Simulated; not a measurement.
# Sharvin conductance of Cr (Im-3m), part 2 of 3

Is Cr (Im-3m) a good ballistic conductor?

unnamed code; plane-wave DFT, PBE, PAW files; ballistic transport by layer matching (Landauer), zero bias.

So far, lead conductance per cell (G₀): step 3 (current along the normal of (100)) 1.35.

## 5. Current along the normal of (111)

The cell is set up so that its first two vectors span the (111) plane. A perfect crystal passes every channel, so the count of right-moving states at the Fermi level is the result.

System of this step: Cr. The structure is cubic, space group Im-3m (No. 229). The conventional cell has a = 2.884 Å, b = 2.884 Å, c = 2.884 Å, α = 90.00°, β = 90.00°, γ = 90.00°. Cr has 8 Cr at 2.50 Å nearest. built on the (1 1 1) plane.

input.yaml reads:

```yaml
crystal:
  lattice:
    - [4.0784504925, 0.0, 0.0]
    - [-2.0392252463, 3.5320417346, 0.0]
    - [0.0, 0.0, 4.9950613239]
  atoms:
    - { symbol: Cr, position: [0.0, 0.0, 0.0] }
    - { symbol: Cr, position: [0.3333333333, 0.6666666667, 0.1666666667] }
    - { symbol: Cr, position: [0.6666666667, 0.3333333333, 0.3333333333] }
    - { symbol: Cr, position: [0.0, 0.0, 0.5] }
    - { symbol: Cr, position: [0.3333333333, 0.6666666667, 0.6666666667] }
    - { symbol: Cr, position: [0.6666666667, 0.3333333333, 0.8333333333] }
hamiltonian:
  xc: pbe
scf:
  occupations: { method: fermi_dirac, width: 0.05 }
kpoints:
  mp_grid: { grid: [11, 11, 8] }
output:
  transmission:
    leads: [[0, 0]]
    kmesh: [24, 24]
    e_range: [-0.27, 0.27]
    de: 0.036
```

Command:

```sh
dft run input.yaml --threads 4 --pin off --max-ram 15360MiB --backend cpu --events-out ev --progress --plain --runs-dir out
```

Numbers of over 12 decimals in the logs are rounded to 6 here.

Log:

```text
[...]
Crystal: 6 atoms, lattice volume = 71.955 Å³
Basis set: ecut = 420 eV, 1385 PW (Γ)
Bands: 51, of which v1, the nominal top of the filled ones, is band 42 counted from 1 (41 counted from 0)
Symmetry: 72 space group operations
[...]
k-points: 110 of 968
[...]
SCF iter   1: F=—  HF=-20266.357555 eV  |F-HF|=—  |Δ(HF+E_count)|=         —  Δρ=1.74e-3  dr2=3.08e-4  ethr=1.77e-3  ⟨swp⟩=4.7  Hψ=17286  notcnv=0
[...]
SCF iter   6: F=-20266.360857 eV  HF=-20266.360857 eV  |F-HF|=6.19e-9  |Δ(HF+E_count)|=   4.20e-8  Δρ=5.08e-6  dr2=1.23e-8  ethr=2.60e-11  ⟨swp⟩=1.0  Hψ=16361  notcnv=0
SCF 1 converged in 6 iterations: F = -20266.360857 eV  dr2 = 1.23e-8
[...]
transmission: 49 of 427 steps passed
transmission: 91 of 427 steps passed
[...]
transmission: 427 of 427 steps passed
SCF converged after 6 iterations
Free energy (F): -20266.360857 eV
[...]
Internal energy: -20266.326371 eV  (E = F + TS)
E sigma→0 (E₀):  -20266.343614 eV
Entropy (-TS):   -0.034486 eV (-5.748 meV/atom)
Fermi energy:    18.620362 eV
[...]
--- Band table (eV; the first three rows and the last of 110) ---
  k-point 0: bands = [... 38 lower, 16.5660, 17.7483, 17.7483, 17.7513, 19.7196, 19.7196, 19.9076, 19.9076, ... 5 higher]
  k-point 1: bands = [... 38 lower, 16.6244, 17.7174, 17.7174, 17.8382, 19.6974, 19.6974, 19.8165, 19.8165, ... 5 higher]
  k-point 2: bands = [... 38 lower, 16.6732, 17.6196, 17.6196, 18.0970, 19.6477, 19.6477, 19.7251, 19.7251, ... 5 higher]
  k-point 109: bands = [... 38 lower, 17.2681, 17.2681, 17.4651, 17.4651, 18.8245, 18.8245, 19.1271, 19.1271, ... 5 higher]
--- Transmission ---
  basis      : 121 plane waves across, 7 finite elements along
  points     : 61, standing for a mesh of 24 x 24
[...]
crystal 0  : Cr6, at the sites [0, 0], period 4.9951 Å: whole cells are its period
[...]
filled         : 6.8 meV under the level at which it is neutral
    channels       : 2.243056e0 a spin
[...]
slowest decay  : 0.0259 /Å at (0.2917, 0.2083)
```

Elapsed: 2.8 min, on 4 threads of Arm Neoverse V1, shared host; peak memory 0.62 GiB.

This step gave:

```yaml
free_energy: -20266.3609 eV
energy_at_zero_smearing: -20266.3436 eV
fermi_energy: 18.62 eV
cell_area: 14.41 Å²
ballistic_conductance_of_the_lead: 1.20e15 S/m²
estimated_errors_of_the_lead_s_conductance: 0, 3.3, 0.5 % (band edges, k-mesh, distance from neutral)
lead_conductance_per_cell: 2.234 G₀
```

Per spin. Open channels, zone mean, lead against energy, zero at the Fermi level:

```csv
energy (eV),"open channels, zone mean, lead"
-0.270,2.02
-0.234,2.05
-0.198,2.00
-0.162,2.02
-0.126,2.09
-0.090,2.08
-0.054,2.13
-0.018,2.21
0.018,2.24
0.054,2.33
0.090,2.33
0.126,2.38
0.162,2.45
0.198,2.59
0.234,2.68
0.270,2.78
```

Open channels over k1 and k2. At -0.0180 eV from the Fermi level (the log's summary may quote the solved energy on the other side of it).

Values, 12 rows by 16 columns, each cell a mean:
```
4.00 4.33 4.00 2.00 0.50 0.83 2.67 4.33 4.33 4.00 3.67 1.67 0.00 0.33 2.50 3.83
2.33 4.00 4.50 3.17 2.17 1.50 2.17 3.50 4.33 4.33 2.33 1.33 0.00 0.00 0.17 1.50
0.17 1.17 2.33 3.00 2.33 2.00 2.00 2.33 2.67 2.67 1.67 0.33 0.00 0.00 0.00 0.00
0.50 0.83 1.33 2.00 2.00 2.00 2.00 2.00 2.00 2.00 1.83 1.17 0.50 0.83 2.00 2.00
3.33 3.00 2.17 2.17 2.00 2.00 2.00 2.00 2.00 2.00 2.00 2.00 2.33 2.67 3.67 4.00
4.00 4.67 4.17 3.17 2.00 2.00 2.00 2.00 2.00 2.00 2.00 2.00 2.67 4.00 4.50 4.17
4.00 4.00 4.50 3.17 2.67 2.00 2.00 2.00 2.00 2.00 2.00 2.00 2.17 2.83 3.83 4.17
2.50 3.50 2.50 1.50 1.50 1.83 2.00 2.00 2.00 2.00 2.00 2.00 2.00 2.00 1.50 1.50
0.17 0.50 0.50 0.17 0.17 0.83 2.17 2.50 2.00 2.00 2.00 2.00 2.17 2.50 1.33 0.33
0.50 0.17 0.00 0.00 0.17 0.83 2.33 3.67 3.33 2.67 2.00 2.00 3.00 3.33 3.33 2.00
3.50 2.50 0.33 0.00 0.33 2.33 3.67 4.33 4.67 3.67 1.67 1.00 1.67 3.67 4.67 4.33
4.00 4.00 2.33 0.33 0.17 1.50 3.67 4.00 4.00 4.00 2.00 0.33 0.17 1.17 3.67 4.00
```
Columns: k1 (b1) from -0.5 to 0.458; rows upwards: k2 (b2) from -0.5 to 0.458.

K parallel (0, 0); listed up to 1.5 Å⁻¹. Table of Im kz of the slowest decaying states by energy, zero at the Fermi level:

```csv
energy (eV),decay 1 (Å⁻¹),decay 2 (Å⁻¹),decay 3 (Å⁻¹),decay 4 (Å⁻¹)
-0.270,0.509,0.614,0.657,1.27
-0.234,0.513,0.614,0.656,1.26
-0.198,0.516,0.614,0.655,1.26
-0.162,0.520,0.614,0.654,1.25
-0.126,0.523,0.613,0.652,1.25
-0.090,0.527,0.613,0.650,1.25
-0.054,0.530,0.612,0.647,1.24
-0.018,0.533,0.610,0.644,1.24
0.018,0.536,0.609,0.640,1.23
0.054,0.540,0.607,0.636,1.23
0.090,0.543,0.605,0.632,1.22
0.126,0.546,0.602,0.627,1.22
0.162,0.549,0.600,0.622,1.22
0.198,0.552,0.597,0.616,1.21
0.234,0.555,0.594,0.609,1.21
0.270,0.558,0.590,0.602,1.20
```

The ballistic conductance of the lead is 1.2e15 S/m², 7.1 % over the 1.1e15 S/m² of the last finished run, no more than the error estimates, leads' steps apart, of 6.6 and 3.3 % together.

## 6. Current along the normal of (211)

The cell is set up so that its first two vectors span the (211) plane. A perfect crystal passes every channel, so the count of right-moving states at the Fermi level is the result.

This run holds the same structure in another cell (a 4.078 → 2.498 Å, c 4.995 → 7.064 Å, γ 120.0 → 90.0°).

input.yaml reads:

```yaml
crystal:
  lattice:
    - [2.497530662, 0.0, 0.0]
    - [0.0, 4.0784504925, 0.0]
    - [0.0, 0.0, 7.0640834692]
  atoms:
    - { symbol: Cr, position: [0.0, 0.0, 0.0] }
    - { symbol: Cr, position: [0.3333333333, 0.5, 0.1666666667] }
    - { symbol: Cr, position: [0.6666666667, 0.0, 0.3333333333] }
    - { symbol: Cr, position: [0.0, 0.5, 0.5] }
    - { symbol: Cr, position: [0.3333333333, 0.0, 0.6666666667] }
    - { symbol: Cr, position: [0.6666666667, 0.5, 0.8333333333] }
hamiltonian:
  xc: pbe
scf:
  occupations: { method: fermi_dirac, width: 0.05 }
kpoints:
  mp_grid: { grid: [16, 10, 6] }
output:
  transmission:
    leads: [[0, 0]]
    kmesh: [34, 20]
    e_range: [-0.27, 0.27]
    de: 0.036
```

Log:

```text
[...]
Crystal: 6 atoms, lattice volume = 71.955 Å³
Basis set: ecut = 420 eV, 1387 PW (Γ)
Bands: 51, of which v1, the nominal top of the filled ones, is band 42 counted from 1 (41 counted from 0)
Symmetry: 24 space group operations
[...]
k-points: 300 of 960
[...]
SCF iter   1: F=—  HF=-20266.358894 eV  |F-HF|=—  |Δ(HF+E_count)|=         —  Δρ=1.74e-3  dr2=2.18e-4  ethr=1.77e-3  ⟨swp⟩=4.6  Hψ=47797  notcnv=0
[...]
SCF iter   6: F=-20266.362155 eV  HF=-20266.362155 eV  |F-HF|=9.46e-10  |Δ(HF+E_count)|=   2.00e-8  Δρ=4.13e-6  dr2=7.69e-9  ethr=1.19e-10  ⟨swp⟩=2.4  Hψ=30093  notcnv=0
SCF 1 converged in 6 iterations: F = -20266.362155 eV  dr2 = 7.69e-9
[...]
transmission: 180 of 1782 steps passed
transmission: 360 of 1782 steps passed
[...]
transmission: 1782 of 1782 steps passed
SCF converged after 6 iterations
Free energy (F): -20266.362155 eV
[...]
Internal energy: -20266.328997 eV  (E = F + TS)
E sigma→0 (E₀):  -20266.345576 eV
Entropy (-TS):   -0.033158 eV (-5.526 meV/atom)
Fermi energy:    18.612974 eV
[...]
--- Band table (eV; the first three rows and the last of 300) ---
  k-point 0: bands = [... 38 lower, 17.0136, 17.7429, 17.7434, 17.7465, 19.2265, 19.2265, 19.6026, 19.7057, ... 5 higher]
  k-point 1: bands = [... 38 lower, 17.1612, 17.7169, 17.7265, 17.8122, 19.1129, 19.2256, 19.2833, 19.3723, ... 5 higher]
  k-point 2: bands = [... 38 lower, 17.3933, 17.6295, 17.6719, 18.0165, 18.4427, 18.8072, 19.2904, 19.3818, ... 5 higher]
  k-point 299: bands = [... 38 lower, 17.3907, 17.3907, 19.4440, 19.4440, 19.4440, 19.4440, 19.6038, 19.6038, ... 5 higher]
--- Transmission ---
  basis      : 85 plane waves across, 9 finite elements along
  points     : 198, standing for a mesh of 34 x 20
[...]
crystal 0  : Cr6, at the sites [0, 0], period 7.0641 Å: whole cells are its period
[...]
filled         : 7.8 meV under the level at which it is neutral
    channels       : 1.529412e0 a spin
[...]
slowest decay  : 0.0189 /Å at (0.2647, 0.2500)
```

It took 4.4 min on 4 threads; peak memory 0.95 GiB; 15 min of CPU time.

This step gave:

```yaml
free_energy: -20266.3622 eV
energy_at_zero_smearing: -20266.3456 eV
fermi_energy: 18.61 eV
cell_area: 10.19 Å²
ballistic_conductance_of_the_lead: 1.17e15 S/m²
estimated_errors_of_the_lead_s_conductance: 0, 4.1, 0.5 % (band edges, k-mesh, distance from neutral)
lead_conductance_per_cell: 1.536 G₀
```

Per spin. The open channels, zone mean, lead by energy, zero at the Fermi level:

```csv
energy (eV),"open channels, zone mean, lead"
-0.270,1.4
-0.234,1.42
-0.198,1.43
-0.162,1.47
-0.126,1.53
-0.090,1.50
-0.054,1.49
-0.018,1.51
0.018,1.53
0.054,1.62
0.090,1.66
0.126,1.67
0.162,1.76
0.198,1.85
0.234,1.86
0.270,1.94
```

Open channels over k1 and k2. At -0.0180 eV from the Fermi level (the log's summary may quote the solved energy on the other side of it).

Ten even steps from '_' (0.00) to '@' (3.00):
```
********__--****************--**********--****************--__******
@@@@@@@@----**@@**********----**********----**********@@**----@@@@@@
@@@@@@------****--**--******--****@@****--******--**--****------@@@@
--------------**------****------------------****------**------------
----------------__----**----------------------**----__--------------
----------------__----------------------------------__--------------
--------------**------****----**********----****------**------------
******------****------****----**********----****------****------****
********----****------**************************------****----******
****************------**************************------**************
********----****------**************************------****----******
******------****------****----**********----****------****------****
--------------**------****----**********----****------**------------
----------------__----------------------------------__--------------
----------------__----**----------------------**----__--------------
--------------**------****------------------****------**------------
@@@@@@------****--**--******--****@@****--******--**--****------@@@@
@@@@@@@@----**@@**********----**********----**********@@**----@@@@@@
********__--****************--**********--****************--__******
**********__**********************************************__********
```
Columns: k1 (b1) from -0.5 to 0.471; rows upwards: k2 (b2) from -0.5 to 0.45.

K parallel (0, 0); listed up to 1.5 Å⁻¹. Im kz of the slowest decaying states against energy, zero at the Fermi level:

```csv
energy (eV),decay 1 (Å⁻¹),decay 2 (Å⁻¹),decay 3 (Å⁻¹),decay 4 (Å⁻¹)
-0.270,0.467,0.554,0.642,0.691
-0.234,0.471,0.552,0.633,0.692
-0.198,0.474,0.549,0.625,0.693
-0.162,0.478,0.546,0.615,0.693
-0.126,0.481,0.543,0.605,0.693
-0.090,0.485,0.540,0.595,0.693
-0.054,0.488,0.536,0.583,0.692
-0.018,0.491,0.532,0.572,0.691
0.018,0.494,0.528,0.559,0.689
0.054,0.497,0.524,0.546,0.687
0.090,0.500,0.520,0.532,0.685
0.126,0.503,0.515,0.517,0.683
0.162,0.501,0.506,0.510,0.680
0.198,0.484,0.505,0.509,0.677
0.234,0.465,0.499,0.511,0.673
0.270,0.446,0.493,0.514,0.669
```

The ballistic conductance of the lead is 1.2e15 S/m², 2.8 % under the 1.2e15 S/m² of the last finished run, within the error estimates, leads' steps apart, of 3.3 and 4.1 %.

## 7. Sums over the Fermi surface

This step: plane-wave DFT, PBE, PAW files; ballistic transport by layer matching (Landauer), zero bias; Drude sums at 300 K from the states by energy.

Numbers from this step:

```yaml
neutral_level: -6.61e-4 eV from the run's Fermi level
dos_at_the_fermi_level: 0.6978 states/eV a cell
dos_at_the_fermi_level_per_atom: 0.6978 states/eV an atom
plasma_energies: 6.748, 6.748, 6.748 eV
r_m_s_fermi_speed: 547223 m/s
resistivity_x_relaxation_time_principal_values: 1.07e-21, 1.07e-21, 1.07e-21 Ω m s
resistivity_x_relaxation_time: 1.07e-21 Ω m s
```

Conductivity over relaxation time, 300 K, Cartesian axes of the cell (S/(m s)):

```
930596000000000000000                 -1935                  1935
                -1935 930596000000000000000                  1935
                 1935                  1935 930596000000000000000
```

Table of density of states, thermal kernel of 300 K by energy, zero at the neutral level; read off at these points:

energy (eV), density of states, thermal kernel of 300 K (states/eV a cell) and a bar from the least value:
```
    -1.50       2.00 ###########
    -1.35       2.40 ##############
    -1.20       2.05 ############
    -1.05       1.60 ########
    -0.95       1.43 #######
    -0.80       0.73 #
    -0.65       0.60 
    -0.50       0.56 
    -0.35       0.56 
    -0.20       0.59 
    -0.05       0.66 #
     0.00       0.70 #
     0.05       0.74 #
     0.20       0.96 ###
     0.35       1.39 ######
     0.50       1.58 ########
     0.65       1.87 ##########
     0.80       2.33 ##############
     0.95       2.39 ##############
     1.05       2.64 ################
     1.20       2.65 ################
     1.35       3.22 #####################
     1.45       4.45 ##############################
     1.50       3.41 ######################
```

The squared plasma energy, xx = yy = zz by chemical potential, zero at the neutral level:

chemical potential (eV), squared plasma energy, xx = yy = zz (eV²) and a bar from the least value:
```
    -1.50       56.5 ############
    -1.40       66.4 #######################
    -1.35       70.3 ###########################
    -1.25       72.9 ##############################
    -1.20       72.4 #############################
    -1.10       69.3 ##########################
    -1.00       64.6 #####################
    -0.95       61.7 ##################
    -0.85       56.0 ############
    -0.75       52.4 ########
    -0.70       51.1 #######
    -0.60       48.8 ####
    -0.55       47.9 ###
    -0.45       46.5 ##
    -0.35       45.5 #
    -0.30       45.2 
    -0.20       44.9 
    -0.10       45.1 
    -0.05       45.2 
     0.00       45.5 #
     0.05       45.9 #
     0.10       46.4 ##
     0.20       47.9 ###
     0.30       51.3 #######
     0.35       53.8 #########
     0.45       58.3 ##############
     0.55       61.7 ##################
     0.60       63.0 ###################
     0.70       64.2 #####################
     0.75       63.8 ####################
     0.85       61.8 ##################
     0.95       58.2 ##############
     1.00       56.0 ############
     1.10       52.0 ########
     1.20       48.6 ####
     1.25       47.0 ##
     1.35       45.7 #
     1.40       47.2 ##
     1.50       52.7 ########
```

The last column is rho x lambda for a spherical Fermi surface alone. Sharvin, by row:

```csv
run,G per area (S/m²),0.75 / (G per area) (Ω m²)
hkl100,1.26e15,5.95e-16
hkl110,1.12e15,6.69e-16
hkl111,1.20e15,6.24e-16
hkl211,1.17e15,6.42e-16
```

## 8. Transmission mesh of span 20 Å

This rung of the mesh ladder takes 10×10 points.

This step: plane-wave DFT, PBE, PAW files; ballistic transport by layer matching (Landauer), zero bias.

System of this step: Cr. It takes space group Im-3m (No. 229, cubic). The conventional cell has a = 2.884 Å, b = 2.884 Å, c = 2.884 Å, α = 90.00°, β = 90.00°, γ = 90.00°. Nearest to Cr lie 8 Cr at 2.50 Å. built on the (1 1 0) plane.

input.yaml reads:

```yaml
crystal:
  lattice:
    - [2.497530662, 0.0, 0.0]
    - [-0.8325102207, 2.3546944897, 0.0]
    - [0.0, 0.0, 4.0784504925]
  atoms:
    - { symbol: Cr, position: [0.0, 0.0, 0.0] }
    - { symbol: Cr, position: [0.5, 0.5, 0.5] }
hamiltonian:
  xc: pbe
scf:
  occupations: { method: fermi_dirac, width: 0.05 }
kpoints:
  mp_grid: { grid: [17, 17, 10] }
output:
  transmission:
    leads: [[0, 0]]
    kmesh: [10, 10]
    e_range: [-0.27, 0.27]
    de: 0.036
```

Log:

```text
[...]
Crystal: 2 atoms, lattice volume = 23.985 Å³
Basis set: ecut = 420 eV, 459 PW (Γ)
Bands: 18, of which v1, the nominal top of the filled ones, is band 14 counted from 1 (13 counted from 0)
Symmetry: 16 space group operations
[...]
k-points: 486 of 2890
[...]
SCF iter   1: F=—  HF=-6755.453810 eV  |F-HF|=—  |Δ(HF+E_count)|=         —  Δρ=1.73e-3  dr2=5.59e-5  ethr=1.77e-3  ⟨swp⟩=3.6  Hψ=31263  notcnv=0
[...]
SCF iter   6: F=-6755.454906 eV  HF=-6755.454906 eV  |F-HF|=2.76e-10  |Δ(HF+E_count)|=   4.65e-9  Δρ=1.26e-6  dr2=2.11e-10  ethr=4.59e-11  ⟨swp⟩=1.0  Hψ=27253  notcnv=0
SCF 1 converged in 6 iterations: F = -6755.454906 eV  dr2 = 2.11e-10
[...]
transmission: 24 of 186 steps passed
transmission: 42 of 186 steps passed
[...]
transmission: 186 of 186 steps passed
SCF converged after 6 iterations
Free energy (F): -6755.454906 eV
[...]
Internal energy: -6755.444129 eV  (E = F + TS)
E sigma→0 (E₀):  -6755.449518 eV
Entropy (-TS):   -0.010778 eV (-5.389 meV/atom)
Fermi energy:    18.631387 eV
[...]
--- Band table (eV; the first three rows and the last of 486) ---
  k-point 0: bands = [... 10 lower, 16.2704, 17.7455, 17.7465, 17.7468, 19.6039, 19.7060, 19.7159, 19.7165]
  k-point 1: bands = [... 10 lower, 16.3027, 17.7049, 17.7403, 17.8181, 19.2622, 19.6698, 19.7194, 19.7364]
  k-point 2: bands = [... 10 lower, 16.3975, 17.5886, 17.7123, 18.0283, 18.5827, 19.5558, 19.6846, 19.7292]
  k-point 485: bands = [... 10 lower, 15.9277, 15.9277, 18.1509, 18.1509, 18.9731, 18.9731, 21.0892, 21.0892]
--- Transmission ---
  basis      : 51 plane waves across, 6 finite elements along
  points     : 31, standing for a mesh of 10 x 10
[...]
crystal 0  : Cr2, at the sites [0, 0], period 4.0785 Å: whole cells are its period
[...]
filled         : 12.9 meV under the level at which it is neutral
    channels       : 9.800000e-1 a spin
[...]
slowest decay  : 0.1506 /Å at (0.4000, 0.1000)
```

Wall time 8.3 s (4 threads); peak memory 0.45 GiB.

The run finished with changed settings (output.transmission.kmesh = [10, 10]); it serves as a test.

[end of part 2 of 3]

[Logs are printed without paths, hosts, clocks, repeated set-up lines and the standing remarks that a program may print on its own settings, such as how far it seeks lower states.]

[Hosts, paths, dates, database ids (printed as entryN), source tags and the programs' standing remarks are cut or masked in the printed files.]
